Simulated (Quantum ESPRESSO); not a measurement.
# Optical response of TlBr

Aim: the dielectric function of TlBr, and the optical constants that follow from it.

Calculated with Quantum ESPRESSO 7.5; DFT, PBE, plane waves with norm-conserving potentials (PseudoDojo), scalar-relativistic, independent-particle optical response without local fields and without the non-local commutator.

This account leaves out most program logs.

## Step 1: The starting structure

Symmetry: Pm-3m, No. 221, cubic system. The conventional cell has a = 3.980 Å, b = 3.980 Å, c = 3.980 Å, α = 90.00°, β = 90.00°, γ = 90.00°. Nearest to Tl lie 8 Br at 3.45 Å. Nearest to Br lie 8 Tl at 3.45 Å. Farther neighbours and most contacts between anions are not listed.

## Step 2: Ground state

First the ground state: is it a metal or has it a gap?

This step: DFT, PBE, plane waves with norm-conserving potentials (PseudoDojo), scalar-relativistic, ground state (Quantum ESPRESSO 7.5).

scf.in reads:

```
&control
  calculation = 'scf'
  prefix = 'x'
  outdir = './tmp'
  pseudo_dir = './'
  verbosity = 'high'
/
&system
  ibrav = 0
  nat = 2
  ntyp = 2
  ecutwfc = 70
  occupations = 'smearing'
  smearing = 'fd'
  degauss = 0.003675
  nbnd = 14
/
&electrons
  conv_thr = 1e-09
  electron_maxstep = 100
/
ATOMIC_SPECIES
  Tl 1.0 Tl.upf
  Br 1.0 Br.upf
CELL_PARAMETERS angstrom
  3.980000000000 0.000000000000 0.000000000000
  0.000000000000 3.980000000000 0.000000000000
  0.000000000000 0.000000000000 3.980000000000
ATOMIC_POSITIONS crystal
  Tl 0.000000000000 0.000000000000 0.000000000000
  Br 0.500000000000 0.500000000000 0.500000000000
K_POINTS automatic
  6 6 6 0 0 0
```

Command:

```console
mpirun -n 4 pw.x -nk 4 -in scf.in
```

Wall time 6.3 s (4 MPI ranks of Arm Neoverse V1, shared host); peak memory 0.08 GiB.

Numbers from this step:

* total energy: -153.2 Ry
* gap on the k-mesh: 1.864 eV
* direct gap on the mesh: 1.864 eV

There is a gap, 1.86 eV on this mesh (points off the mesh can give less), so no carriers' term is needed.

## Step 3: Ground state with the final occupations

The ground state once more, with the occupations that the first run showed to fit.

scf.in: that of step 2 with these lines changed.

```diff
@@ -12,6 +12,3 @@
   ecutwfc = 70
-  occupations = 'smearing'
-  smearing = 'fd'
-  degauss = 0.003675
-  nbnd = 14
+  occupations = 'fixed'
 /
```

Command:

```console
mpirun -n 4 pw.x -nk 4 -in scf.in
```

Elapsed: 5 s, on 4 MPI ranks; peak memory 0.08 GiB.

## Step 4: Bands on the whole mesh, 9×9×9

At the fixed density, many empty bands are solved on the mesh of the response, since the spectrum sums over them.

This step: DFT, PBE, plane waves with norm-conserving potentials (PseudoDojo), scalar-relativistic, bands at fixed density (Quantum ESPRESSO 7.5).

nscf.in, as its differences from scf.in of step 3:

```diff
@@ -1,3 +1,3 @@
 &control
-  calculation = 'scf'
+  calculation = 'nscf'
   prefix = 'x'
@@ -5,3 +5,2 @@
   pseudo_dir = './'
-  verbosity = 'high'
 /
@@ -13,2 +12,5 @@
   occupations = 'fixed'
+  nbnd = 35
+  nosym = .true.
+  noinv = .true.
 /
@@ -17,2 +19,3 @@
   electron_maxstep = 100
+  diago_full_acc = .true.
 /
@@ -29,2 +32,2 @@
 K_POINTS automatic
-  6 6 6 0 0 0
+  9 9 9 0 0 0
```

Command:

```console
mpirun -n 4 pw.x -nk 4 -in nscf.in
```

The job ended after 7.4 min (4 MPI ranks; peak memory 0.06 GiB).

## Step 5: Dielectric function

With the density converged, the vertical transitions are summed over the zone.

This step: DFT, PBE, plane waves with norm-conserving potentials (PseudoDojo), scalar-relativistic, independent-particle optical response without local fields and without the non-local commutator (Quantum ESPRESSO 7.5).

epsilon.in reads:

```
&inputpp
  prefix = 'x'
  outdir = './tmp'
  calculation = 'eps'
/
&energy_grid
  smeartype = 'gauss'
  intersmear = 0.2
  wmin = 0.0
  wmax = 22
  nw = 500
/
```

Command:

```console
mpirun -n 4 epsilon.x -nk 4 -in epsilon.in
```

Run time: 2.1 s. Hardware: 4 MPI ranks; peak memory 0.05 GiB; 8 s of CPU time.

This step gave:

```
electronic dielectric constant ε∞, mean over x, y and z (by symmetry where fewer were run) : 5.139
main peak of Im epsilon, first axis                                                        : 4.788 eV
centre of weight of the strongest loss peak in the window                                  : 17.36 eV
```

Some rows of epsi_x.dat:

```text
# energy grid [eV]     epsi_x  epsi_y  epsi_z
#
    0.176352705    0.006758812    0.006758812    0.006758812
    1.234468938    0.061906430    0.061906430    0.061906431
    2.292585170    0.472724523    0.472724523    0.472724525
    3.350701403    2.144525942    2.144525941    2.144525944
    4.408817635    7.437002969    7.437002968    7.437002972
    5.466933868    6.936859604    6.936859602    6.936859608
    6.525050100    3.586940357    3.586940354    3.586940362
    7.583166333    1.816140748    1.816140745    1.816140753
    8.641282565    2.390909568    2.390909564    2.390909574
    9.699398798    2.291925511    2.291925507    2.291925519
   10.757515030    1.079582115    1.079582110    1.079582124
   11.815631263    1.503354741    1.503354736    1.503354752
   12.873747495    1.326011563    1.326011556    1.326011574
   13.931863727    1.059926882    1.059926874    1.059926896
   14.989979960    0.911695373    0.911695363    0.911695389
   16.048096192    0.754555201    0.754555188    0.754555218
   17.106212425    0.565893214    0.565893199    0.565893235
   18.164328657    0.483088861    0.483088842    0.483088885
   19.222444890    0.392664380    0.392664355    0.392664407
   20.280561122    0.230712806    0.230712774    0.230712838
   21.338677355    0.298939826    0.298939783    0.298939865
```

The Im ε, any direction has structure finer than the step of the table below, so its rows give means over 0.5 eV, whole bins alone (the curve runs from 0 to 22 eV). Peaks (eV: height): 4.81: 11.1, 5.47: 6.94, 9.48: 3.44.

Values under the direct gap are tails of Lorentzian lines. The Im ε, any direction by photon energy; means over each step:

photon energy (eV), Im ε, any direction and a bar:
```
      0.5        0.0 
      1.0        0.0 
      1.5        0.1 
      2.0        0.4 #
      2.5        1.2 ####
      3.0        2.2 #######
      3.5        3.2 ###########
      4.0        5.7 ###################
      4.5        7.6 #########################
      5.0        9.0 ##############################
      5.5        5.7 ###################
      6.0        4.0 #############
      6.5        3.2 ###########
      7.0        2.9 ##########
      7.5        2.0 #######
      8.0        1.2 ####
      8.5        2.3 ########
      9.0        2.2 #######
      9.5        2.7 #########
     10.0        2.1 #######
     10.5        1.0 ###
     11.0        1.2 ####
     11.5        1.2 ####
     12.0        1.2 ####
     12.5        1.2 ####
     13.0        1.2 ####
     13.5        1.5 #####
     14.0        1.0 ###
     14.5        1.0 ###
     15.0        0.9 ###
     15.5        1.0 ###
     16.0        0.8 ###
     16.5        0.7 ##
     17.0        0.5 ##
     17.5        0.5 #
     18.0        0.5 #
     18.5        0.5 ##
     19.0        0.4 #
     19.5        0.4 #
     20.0        0.3 #
     20.5        0.3 #
     21.0        0.3 #
     21.5        0.3 #
```

Table of Re ε, any direction by photon energy:

photon energy (eV), Re ε, any direction and a bar from the least value:
```
        0       5.14 ###################
        1       5.35 ####################
        2       6.39 ########################
        3       7.37 ###########################
        4       8.17 ##############################
        5      -0.09 
        6       0.13 #
        7       0.17 #
        8       0.68 ###
        9       0.99 ####
       10      -0.10 
       11       0.42 ##
       12       0.37 ##
       13       0.41 ##
       14       0.04 
       15       0.35 ##
       16       0.31 #
       17       0.33 ##
       18       0.46 ##
       19       0.34 ##
       20       0.47 ##
       21       0.62 ###
       22       0.69 ###
```

The refractive index n and extinction k by photon energy:

| photon energy (eV) | n | k |
| --- | --- | --- |
| 0 | 2.27 | 0 |
| 1 | 2.31 | 0.00976 |
| 2 | 2.53 | 0.0699 |
| 3 | 2.73 | 0.305 |
| 4 | 3.02 | 0.965 |
| 5 | 2.09 | 2.11 |
| 6 | 1.39 | 1.34 |
| 7 | 1.22 | 1.15 |
| 8 | 1.01 | 0.587 |
| 9 | 1.31 | 0.857 |
| 10 | 1.09 | 1.14 |
| 11 | 0.906 | 0.635 |
| 12 | 0.899 | 0.665 |
| 13 | 0.881 | 0.603 |
| 14 | 0.701 | 0.675 |
| 15 | 0.818 | 0.565 |
| 16 | 0.745 | 0.492 |
| 17 | 0.691 | 0.381 |
| 18 | 0.748 | 0.315 |
| 19 | 0.668 | 0.326 |
| 20 | 0.704 | 0.168 |
| 21 | 0.811 | 0.197 |
| 22 | 0.845 | 0.137 |

The loss function −Im 1/ε at q → 0, any direction has structure finer than the step of the table below, so its rows give means over 0.5 eV, whole bins alone (the curve runs from 0 to 22 eV). Peaks (eV: height): 10.49: 1.32, 14.11: 1.10, 15.17: 1.12, 15.87: 1.25, 16.75: 1.82, 17.46: 1.64, 19.05: 1.44.

Values under the direct gap are tails of Lorentzian lines. Loss function −Im 1/ε at q → 0, any direction against energy loss; means over each step:

energy loss (eV), loss function −Im 1/ε at q → 0, any direction and a bar:
```
      0.5       0.00 
      1.0       0.00 
      1.5       0.00 
      2.0       0.01 
      2.5       0.02 
      3.0       0.04 #
      3.5       0.05 #
      4.0       0.06 #
      4.5       0.08 ##
      5.0       0.11 ##
      5.5       0.17 ###
      6.0       0.24 #####
      6.5       0.31 ######
      7.0       0.34 #######
      7.5       0.49 ##########
      8.0       0.64 #############
      8.5       0.36 #######
      9.0       0.39 ########
      9.5       0.36 #######
     10.0       0.45 #########
     10.5       0.94 ###################
     11.0       0.74 ###############
     11.5       0.69 ##############
     12.0       0.74 ###############
     12.5       0.69 ##############
     13.0       0.68 ##############
     13.5       0.62 ############
     14.0       0.98 ###################
     14.5       0.88 #################
     15.0       1.03 ####################
     15.5       0.98 ###################
     16.0       1.13 ######################
     16.5       1.38 ###########################
     17.0       1.52 ##############################
     17.5       1.45 #############################
     18.0       1.13 ######################
     18.5       1.10 ######################
     19.0       1.29 ##########################
     19.5       1.14 #######################
     20.0       0.90 ##################
     20.5       0.62 ############
     21.0       0.69 ##############
     21.5       0.62 ############
```

The reflectivity at normal incidence, any direction has structure finer than the step of the table below, so its rows give means over 0.5 eV, whole bins alone (the curve runs from 0 to 22 eV). Peaks (eV: height): 4.94: 41.2, 5.56: 38.7, 6.22: 35.7, 6.70: 29.6, 7.36: 29.8, 9.70: 27.6, 10.18: 35.9.

Reflectivity at normal incidence, any direction against photon energy; means over each step:

| photon energy (eV) | reflectivity at normal incidence, any direction (%) |
| --- | --- |
| 0.5 | 15.2 |
| 1.0 | 15.7 |
| 1.5 | 16.7 |
| 2.0 | 18.5 |
| 2.5 | 21.0 |
| 3.0 | 21.9 |
| 3.5 | 24.2 |
| 4.0 | 28.7 |
| 4.5 | 31.1 |
| 5.0 | 39.7 |
| 5.5 | 35.6 |
| 6.0 | 31.0 |
| 6.5 | 26.3 |
| 7.0 | 26.0 |
| 7.5 | 26.2 |
| 8.0 | 10.2 |
| 8.5 | 14.2 |
| 9.0 | 14.2 |
| 9.5 | 21.5 |
| 10.0 | 25.8 |
| 10.5 | 21.2 |
| 11.0 | 11.1 |
| 11.5 | 9.31 |
| 12.0 | 11.6 |
| 12.5 | 9.25 |
| 13.0 | 9.24 |
| 13.5 | 13.9 |
| 14.0 | 15.1 |
| 14.5 | 10.9 |
| 15.0 | 10.8 |
| 15.5 | 12.1 |
| 16.0 | 10.2 |
| 16.5 | 15.4 |
| 17.0 | 9.62 |
| 17.5 | 8.17 |
| 18.0 | 5.35 |
| 18.5 | 5.65 |
| 19.0 | 6.57 |
| 19.5 | 5.18 |
| 20.0 | 4.03 |
| 20.5 | 2.16 |
| 21.0 | 2.41 |
| 21.5 | 2.15 |

From ε follow the optical constants at some laser and lamp lines:

| wavelength (nm) | n | k | R (%) | 1/α |
| --- | --- | --- | --- | --- |
| 1064 | 2.33 | 0.012 | 16.0 | 7.0 µm |
| 800 | 2.39 | 0.020 | 16.8 | 3.1 µm |
| 633 | 2.51 | 0.056 | 18.5 | 898 nm |
| 450 | 2.61 | 0.348 | 20.6 | 103 nm |
| 405 | 2.80 | 0.394 | 23.3 | 82 nm |
| 308 | 3.01 | 1.015 | 29.7 | 24 nm |
| 248 | 2.09 | 2.113 | 40.3 | 9.3 nm |

Below the direct gap, k and the depth come from the tails of the Lorentzian lines, not from transitions.

## Step 6: Summary of results

```yaml
electronic_dielectric_constant_eps_infinity_mean_over_x_y_and_z_by_symmetry_where_fewer_were_run_independent_particles: 5.14
main_peak_of_im_epsilon_first_axis: 4.79 eV
centre_of_weight_of_the_strongest_loss_peak_in_the_window_first_axis: 17.4 eV
```

At this level (PBE, independent particles) TlBr has ε∞ = 5.14 and n = 2.30 at 1550 nm, and Im ε peaks at 4.8 eV. Distinct maxima of Im ε, read by a parabola through the highest points, lie at 4.39 eV (7.5), 4.79 eV (11), 5.47 eV (6.9) and 6.13 eV (4.5). Excitons and phonon-assisted transitions are missing, and so are local fields; PBE gaps are as a rule too small, which pulls the onset down and ε∞ up, while the missing spin-orbit coupling works the other way with such heavy atoms. Spin-orbit coupling is left out although heavy atoms are present. epsilon.x leaves out the commutator of the non-local potential, so its intensities are off, as a rule too high. The sum runs over mesh points, so small or evenly spaced maxima can still be ripples of the mesh.

[Machine, clock, banner and «Message from routine» lines are left out of the logs.]

[Logs are printed without paths, hosts, clocks, repeated set-up lines and the standing remarks that a program may print on its own settings, such as how far it seeks lower states.]

[Hosts, paths, dates, database ids (printed as entryN), source tags and the programs' standing remarks are cut or masked in the printed files.]
